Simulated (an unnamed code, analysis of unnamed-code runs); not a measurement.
# H centre (neutral interstitial F) in BaF2: hyperfine coupling against experiment, part 2 of 2

How near does this set-up come to the measured hyperfine coupling? Subject: H centre (neutral interstitial F) in BaF2. Set-up: r2SCAN, 96-site cell, r2SCAN lattice, 500 eV, k: the single point 1/4 1/4 1/4 then 2x2x2 shifted 0.5 0.5 0.5. The model is a cell of 96 host atoms with 1 F put in. The isotropic coupling follows from the spin density at the nucleus, the nuclear g-factor and the total spin. A meta-GGA costs about twice a GGA and mends lattice constants and part of the gap.

unnamed code; r2SCAN, 96-site cell, r2SCAN lattice, 500 eV, k: the single point 1/4 1/4 1/4 then 2x2x2 shifted 0.5 0.5 0.5.

So far: The starting structure; Relaxation, charge 0.

## (2) Relaxation, charge 0 (continued)

Level of this step: plane-wave PAW DFT, r2SCAN; relaxation of all atoms of a defect supercell (unnamed code).

Relaxation path:

```
step  energy less that of the first step (eV)  largest force component (eV/Å)
   1                                   0.0000                          1.0114
   2                                  -0.2031                          0.5427
   3                                  -0.4569                          0.1507
   4                                  -0.4773                          0.0862
   5                                  -0.4773                          0.1091
   6                                  -0.4842                          0.0157
   7                                  -0.4842                          0.0159
```

Forces are held to the 6 operations that the run works with; a distortion that breaks them can't arise in this run.

The atoms that moved most (Å):

```
atom      dx      dy      dz  length
 F97  -0.265  -0.265  -0.265   0.460
 F12  -0.234  -0.234  -0.234   0.405
  F6  -0.080   0.077   0.077   0.135
  F7   0.077  -0.080   0.077   0.135
  F8   0.077   0.077  -0.080   0.135
Ba16  -0.052  -0.052   0.018   0.075
Ba50   0.018  -0.052  -0.052   0.075
Ba27  -0.052   0.018  -0.052   0.075
```

Neighbours of F97 at the end:

```
atom  distance (Å)
 F12         2.004
  F6         2.675
  F7         2.675
  F8         2.675
Ba16         2.816
Ba50         2.816
Ba27         2.816
 F11         2.998
 F10         2.998
  F9         2.998
```

Read from the output:

- free energy: -243709.7864 eV
- total moment: 1 μB
- integral of the absolute spin density: 1.119 μB
- spin contamination: 0.004985

The relaxation ends 5.0 meV an atom lower, with a largest force component of 0.016 eV/Å.

## (3) Contact spin densities

The relaxed structure is kept, and the final numbers are taken at the final level and k-points.

This step: plane-wave PAW DFT, r2SCAN; single point of a defect supercell.

point/input.yaml reads:

```yaml
crystal:
  lattice:
    - [12.38923603, 0.0, 0.0]
    - [0.0, 12.38923603, 0.0]
    - [0.0, 0.0, 12.38923603]
  atoms:
    - { symbol: Ba, position: [0.001625352, 0.001625352, 0.001625352] }
    - { symbol: Ba, position: [0.002350751, 0.252083625, 0.252083625] }
[... 3 atom lines left out ...]
    - { symbol: F, position: [0.118540659, 0.381195667, 0.381195667] }
    - { symbol: F, position: [0.381195667, 0.118540659, 0.381195667] }
    - { symbol: F, position: [0.381195667, 0.381195667, 0.118540659] }
[... 3 atom lines left out ...]
    - { symbol: F, position: [0.372453815, 0.372453815, 0.372453815] }
[... 3 atom lines left out ...]
    - { symbol: Ba, position: [0.245817342, 0.245817342, 0.501437179] }
[... 3 atom lines left out ...]
    - { symbol: F, position: [0.375022544, 0.375022544, 0.619702433] }
[... 6 atom lines left out ...]
    - { symbol: Ba, position: [0.245817342, 0.501437179, 0.245817342] }
[... 3 atom lines left out ...]
    - { symbol: F, position: [0.375022544, 0.619702433, 0.375022544] }
[... 18 atom lines left out ...]
    - { symbol: Ba, position: [0.501437179, 0.245817342, 0.245817342] }
[... 3 atom lines left out ...]
    - { symbol: F, position: [0.619702433, 0.375022544, 0.375022544] }
[... 30 atom lines left out ...]
    - { symbol: Ba, position: [0.502870001, 0.502870001, 0.502870001] }
[... 11 atom lines left out ...]
    - { symbol: F, position: [0.279075671, 0.279075671, 0.279075671] }
basis:
  ecutwfc: 500
  xc_grid: 2
hamiltonian:
  xc: r2scan
kpoints:
  mp_grid: { grid: [2, 2, 2], shift: [0.5, 0.5, 0.5] }
magnetization:
  spin_polarized: true
  initial_magnetization: 1
  spin_locking: { lock_magnetization: hard }
scf:
  occupations: { method: fermi_dirac, width: 0.01 }
  max_iter: 120
output:
  forces: true
  efg: {}
  eigenvalues: true
checkpoint:
  read: "../relax.run"
```

Run with:

```
dft run input.yaml --threads 4 --pin off --max-ram 14131MiB --backend cpu --events-out ev --progress --plain --runs-dir out
```

Numbers of over 12 decimals in the logs are rounded to 6 here.

What it wrote:

```text
[...]
Ba: output.efg is read without spin–orbit coupling, which moves field gradients at and beside such atoms by some per cent and up to a factor of two; PAW files take it under magnetization.noncollinear and magnetization.spin_orbit
[...]
Crystal: 97 atoms, lattice volume = 1901.663 Å³
Basis set: ecut = 500 eV, 48489 PW (Γ), exchange–correlation on 192×192×192 points (8 copies of the dense FFT grid, shifted against one another)
Bands: 485, of which v1, the nominal top of the filled ones, is band 388 counted from 1 (387 counted from 0)
Symmetry: 6 space group operations
[...]
k-points: 2 of 8 (time reversal used)
[...]
Stability of the state it starts from, as read at its close in the collinear treatment: not read, because the mixer in use, unlike msr1, does not test its closes by its own steps (another_mixer); its run was given moments
[...]
atom  12  F  V_zz =   +19.120096   η = 0.0000   by run symmetry: allowed
[...]
atom  16  Ba V_zz =    -3.565519   η = 0.0414   by run symmetry: allowed
[...]
atom  27  Ba V_zz =    -3.565519   η = 0.0414   by run symmetry: allowed
[...]
atom  31  F  V_zz =    +0.290940   η = 0.2748   by run symmetry: allowed
[...]
atom  50  Ba V_zz =    -3.565519   η = 0.0414   by run symmetry: allowed
[...]
atom  85  Ba V_zz =    +6.245480   η = 0.0000   by run symmetry: allowed
[...]
atom  97  F  V_zz =   +31.762348   η = 0.0000   by run symmetry: allowed
[...]
--- Band table (eV) ---
[...]
[... further k-points left out ...]
[key lines of the parts left out:]
SCF converged after 3 iterations
Magnetization: 1.0000 μB (388.0000 up, 387.0000 down)
Free energy (F): -243709.786329 eV
Fermi energy:    3.339085 (↑ 6.592486, ↓ 3.338811) eV
```

Elapsed: 6.3 min, on 4 threads of Arm Neoverse V1, shared host; peak memory 11 GiB; 25 min of CPU time.

In the SCF lines HF is the Harris–Foulkes energy and dr2 the Hartree energy of the density residual, in eV; the loop may stop once dr2 is under the threshold and the program's other checks hold. Hψ counts applications of the Hamiltonian.

Read from the output:

```
free energy                           : -243709.7863 eV
total moment                          : 1 μB
integral of the absolute spin density : 1.119 μB
spin contamination                    : 0.004986
```

The largest moments in the atoms' spheres: F97 0.57, F12 0.37, F5 0.01, F10 0.01, F9 0.01, F11 0.01 μB.

Contact couplings A = (2/3) μ0 ge μB gN μN ρs / (2S h), for each element's most abundant magnetic isotope:

```
atom  isotope  distance from the centre (Å)  contact spin density (e/Å³)  A (MHz)
 F12      19F                          0.74                        0.858    535.1
 F97      19F                          1.26                        0.824    513.9
Ba85    137Ba                          3.54                        0.185     13.7
Ba16    137Ba                          2.59                       -0.123     -9.1
Ba27    137Ba                          2.59                       -0.123     -9.1
Ba50    137Ba                          2.59                       -0.123     -9.1
  F5      19F                          4.53                      0.00938      5.8
 F89      19F                          6.16                      0.00902      5.6
  F6      19F                          2.82                     -0.00758     -4.7
  F7      19F                          2.82                     -0.00758     -4.7
```

## (4) What came out

| Item | Value |
| --- | --- |
| 19F on the interstitial side, contact part | 513.9 MHz |
| 19F on the lattice side, contact part | 535.1 MHz |
| integral of the absolute spin density | 1.12 μB |
| time of the whole chain | 31 min on 4 threads |

19F on the interstitial side, contact part: computed 513.9 MHz, measured 742.7 MHz; 228.8 MHz (31 %) below the measurement. 19F on the lattice side, contact part: computed 535.1 MHz, measured 689.4 MHz; 154.3 MHz (22 %) below the measurement. Only the isotropic (Fermi contact) part is computed, with core polarisation; no vibrational averaging.

[Logs are printed without paths, hosts, clocks, repeated set-up lines and the standing remarks that a program may print on its own settings, such as how far it seeks lower states.]

[Hosts, paths, dates, database ids (printed as entryN), source tags and the programs' standing remarks are cut or masked in the printed files.]

[For some hosts the program warned that the k-mesh of the response run may be too coarse for force constants and the static dielectric constant; such warnings are not shown here.]
